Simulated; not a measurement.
# SnO2 (Cassiterite): G0W0 against the exchange fraction of its start, part 2 of 2

Wanted: the sensitivity of G0W0 for SnO2 (Cassiterite) to the exact-exchange fraction.

G0W0 on a series of starts, plane waves, PAW. Known limits of the many-body steps: not at the basis limit; no spin-orbit coupling; coarse k mesh.

So far. Step 6 (Start PBE with 35 % exact exchange): Against the run with 4×4×4 mesh, 298 empty bands, screening to 150 eV on PBE with 30 % exact exchange, the gap moves by +0.19 eV, while the start moved by +0.53 eV.

In doubt: masses and optical values from hybrid runs of this build are listed as unsure, which bears on the screening that GW takes from such a start.

## (7) Start PBE with 40 % exact exchange

This step: G0W0 on PBE (exact-exchange fraction 0.4), plane waves, PAW.

Input file input.yaml:

```yaml
crystal:
  lattice:
    - [4.738, 0.0, 0.0]
    - [0.0, 4.738, 0.0]
    - [0.0, 0.0, 3.1865]
  atoms:
    - { symbol: Sn, position: [0.0, 0.0, 0.0] }
    - { symbol: Sn, position: [0.5, 0.5, 0.5] }
    - { symbol: O, position: [0.3071, 0.3071, 0.0] }
    - { symbol: O, position: [0.1929, 0.8071, 0.5] }
    - { symbol: O, position: [0.6929, 0.6929, 0.0] }
    - { symbol: O, position: [0.8071, 0.1929, 0.5] }
kpoints:
  mp_grid: { grid: [4, 4, 4] }
hamiltonian:
  xc: { exchange: pbe, correlation: pbe, exx: { coeff: 0.4 } }
scf:
  occupations: { method: fixed }
gw:
  n_empty_bands: 298
  ecut_chi: 150.0
  qp_bands: [v2, c2]
  qp_kpoints: band_edges
  screening: { model: contour_deformation }
```

Run with:

```console
> dft run input.yaml --threads 2 --pin off --max-ram 92160MiB --backend cuda --events-out ev --progress --plain --runs-dir out --devices 1 --max-vram 13GiB  # rebuilt from the run's record
```

Numbers of over 12 decimals in the logs are rounded to 6 here.

Log:

```text
GPUs: using 1 of 1 available (devices: 1).
[...]
GPU FFT provider: cuFFT
GPU libraries: cuBLAS 13.8.2, cuFFT 12.4.0, cuSOLVER 12.3.4
Crystal: 6 atoms, lattice volume = 71.533 Å³
Basis set: ecut = 420 eV, 1411 PW (Γ)
Bands: 32, of which v1, the nominal top of the filled ones, is band 26 counted from 1 (25 counted from 0)
Symmetry: 16 space group operations
[...]
k-points: 18 of 64
[...]
2    27     17.7067   -13.8326    -4.1978   -18.1699  0.8542    17.8463    17.8462  root
     2    28     17.7067   -13.8326    -4.1978   -18.1699  0.8542    17.8463    17.8462  root
[...]
17    25      5.7554   -26.6280     4.1838   -23.2837  0.8198     6.5905     6.5949  root
    17    26      5.7554   -26.6280     4.1838   -23.2837  0.8198     6.5905     6.5949  root
    17    27     16.0955   -12.2575    -3.9732   -16.2693  0.8700    16.1341    16.1341  root
    17    28     16.0955   -12.2575    -3.9732   -16.2693  0.8700    16.1341    16.1341  root
[key lines of the parts left out:]
Free energy (F): -14328.563753 eV
Fermi energy:    6.712156 eV
```

Run time: 52 s. Hardware: 1 × NVIDIA H100 80GB HBM3 (shared by 6 runs) with 2 threads of AMD EPYC 7R13 (Zen 3), shared host; peak memory 1.8 GiB.

This step gave:

- bands summed: 324
- RPA ε∞ on this mesh (eigenvalues): 2.821, 2.821, 3.111
- plane waves in the screening matrix: 315
- G0W0 gap on the mesh: 4.467 eV
- k of the valence top: 0, 0, 0
- k of the conduction bottom: 0, 0, 0
- starting gap on the mesh: 5.352 eV
- least direct G0W0 gap on the computed points: 4.467 eV

Against the run with 4×4×4 mesh, 298 empty bands, screening to 150 eV on PBE with 35 % exact exchange, the gap moves by +0.18 eV, while the start moved by +0.54 eV.

## (8) Start Hartree-Fock

This step: G0W0 on Hartree-Fock, plane waves, PAW.

Changes to input.yaml since step 7:

```diff
@@ -15,3 +15,3 @@
 hamiltonian:
-  xc: { exchange: pbe, correlation: pbe, exx: { coeff: 0.4 } }
+  xc: hf
 scf:
```

Log:

```text
GPUs: using 1 of 1 available (devices: 1).
[...]
GPU FFT provider: cuFFT
GPU libraries: cuBLAS 13.8.2, cuFFT 12.4.0, cuSOLVER 12.3.4
Crystal: 6 atoms, lattice volume = 71.533 Å³
Basis set: ecut = 420 eV, 1411 PW (Γ)
Bands: 32, of which v1, the nominal top of the filled ones, is band 26 counted from 1 (25 counted from 0)
Symmetry: 16 space group operations
[...]
k-points: 18 of 64
[...]
2    27     22.3051   -12.6451    -3.4463   -12.6503  0.9058    18.8842    18.8640  root
     2    28     22.3051   -12.6451    -3.4463   -12.6503  0.9058    18.8842    18.8640  root
[...]
17    25      2.8193   -26.4894     3.0367   -26.4809  0.8829     5.8250     5.8476  root
    17    26      2.8193   -26.4894     3.0367   -26.4809  0.8829     5.8250     5.8476  root
    17    27     20.3926   -11.0240    -3.3385   -11.0369  0.9151    17.0835    17.0669  root
    17    28     20.3926   -11.0240    -3.3385   -11.0369  0.9151    17.0835    17.0669  root
[key lines of the parts left out:]
Free energy (F): -14168.240536 eV
Fermi energy:    3.826460 eV
```

The job ended after 37 s (1 × NVIDIA H100 80GB HBM3 (shared by 6 runs) with 2 threads; peak memory 1.8 GiB; 42 s of CPU time).

Numbers from this step:

```yaml
bands_summed: 324
rpa_eps_infinity_on_this_mesh_eigenvalues: 2.074, 2.074, 2.223
plane_waves_in_the_screening_matrix: 315
g0w0_gap_on_the_mesh: 6.162 eV
k_of_the_valence_top: 0, 0, 0
k_of_the_conduction_bottom: 0, 0, 0
starting_gap_on_the_mesh: 12.27 eV
least_direct_g0w0_gap_on_the_computed_points: 6.162 eV
```

Against the run with 4×4×4 mesh, 298 empty bands, screening to 150 eV on PBE with 40 % exact exchange, the gap moves by +1.70 eV, while the start moved by +6.91 eV.

## (9) The series

All with 4×4×4 mesh, 298 empty bands, screening to 150 eV. The hybrids mix exact exchange into PBE; the row at zero is PBE, and that at one is Hartree-Fock, without correlation. Times are wall times on 1 × NVIDIA H100 80GB HBM3 (shared by 6 runs) with 2 threads of AMD EPYC 7R13 (Zen 3), shared host, good to a factor of about two.

```
exact-exchange fraction  starting gap (eV)  G0W0 gap (eV)  shift (eV)  mean RPA ε∞  time
                      0               1.28           2.78       +1.50         4.55  11 s
                   0.05               1.76           3.03       +1.28         4.17  37 s
                   0.15               2.74           3.49       +0.74         3.65  32 s
                    0.3               4.29           4.09       −0.19         3.16  36 s
                   0.35               4.82           4.28       −0.53         3.03  53 s
                    0.4               5.35           4.47       −0.89         2.92  52 s
                      1              12.27           6.16       −6.10         2.12  37 s
```

The parts of the quasiparticle energy at the two band edges (eV; QP = start + Σx + Σc − Vxc):

```
         run               edge  start      Σx     Σc     Vxc     Z     QP
         PBE        valence top   9.53  -27.18   5.17  -21.14  0.75   8.67
         PBE  conduction bottom  10.81  -14.43  -3.51  -18.58  0.82  11.45
Hartree-Fock        valence top   3.75  -27.19   3.18  -27.18  0.88   6.92
Hartree-Fock  conduction bottom  16.09  -11.69  -3.05  -11.72  0.92  13.08
```

For a hybrid start, Vxc holds its share of exact exchange. Where G0W0 reorders the edges (Hartree-Fock), the two states listed lie further apart at the start than the starting gap.

## (10) Results

| Item | Value |
| --- | --- |
| PBE | start 1.28 eV, G0W0 2.78 eV |
| PBE with 5 % exact exchange | start 1.76 eV, G0W0 3.03 eV |
| PBE with 15 % exact exchange | start 2.74 eV, G0W0 3.49 eV |
| PBE with 30 % exact exchange | start 4.29 eV, G0W0 4.09 eV |
| PBE with 35 % exact exchange | start 4.82 eV, G0W0 4.28 eV |
| PBE with 40 % exact exchange | start 5.35 eV, G0W0 4.47 eV |
| Hartree-Fock | start 12.27 eV, G0W0 6.16 eV |
| known limits | not at the basis limit; no spin-orbit coupling; coarse k mesh |

What this shows: From 0 to 1 the starting gap changes by +10.98 eV and the G0W0 gap by +3.38 eV, while the mean ε∞ goes from 4.55 to 2.12. The correction changes sign near 0.27, where start and G0W0 agree at about 3.97 eV; one over ε∞ there is 0.31. Against experiment, by G0W0@PBE: the gap of 2.78 eV lies −0.82 eV from the measured 3.6 eV (kind not stated, quoted 2022). The fundamental gap at the top of the series is 6.16 eV. These are gaps on a coarse mesh. The calculation has static nuclei and no excitons; a measured gap holds zero-point and thermal motion, which mostly lowers it. Against the values above the computed gap that would widen the miss. Too strong a screening could explain it: the start's gap is only 1.28 eV, the mesh is coarse, and one shot does not repair that. Bands and cutoff are finite, so the gap is not at the basis limit. The miss can reach some tenths of an eV and take either sign; the mesh is an error of its own. The 4×4×4 mesh is coarse for this cell (its supercell is 13 Å along the shortest edge). The RPA ε∞ on it, from the PBE start, is 4.46 and 4.73; such meshes misread the long-range screening, most where the gap is narrow. The program warns that the mesh is coarse for exact exchange, which bears on the hybrid start's gap. The many-body steps are scalar-relativistic: spin-orbit coupling is not in them.

[Paths, hosts, dates, memory and timing lines, banners, echoed tables and standing remarks are left out of the program output.]

[Logs are printed without paths, hosts, clocks, repeated set-up lines and the standing remarks that a program may print on its own settings, such as how far it seeks lower states.]

[Runs of the session that timed out or met a known fault of the program may be left out.]

[Cells called generated may have been cut or substituted from an entry of the Crystallography Open Database or the Materials Project.]

[Hosts, paths, dates, database ids (printed as entryN), source tags and the programs' standing remarks are cut or masked in the printed files.]
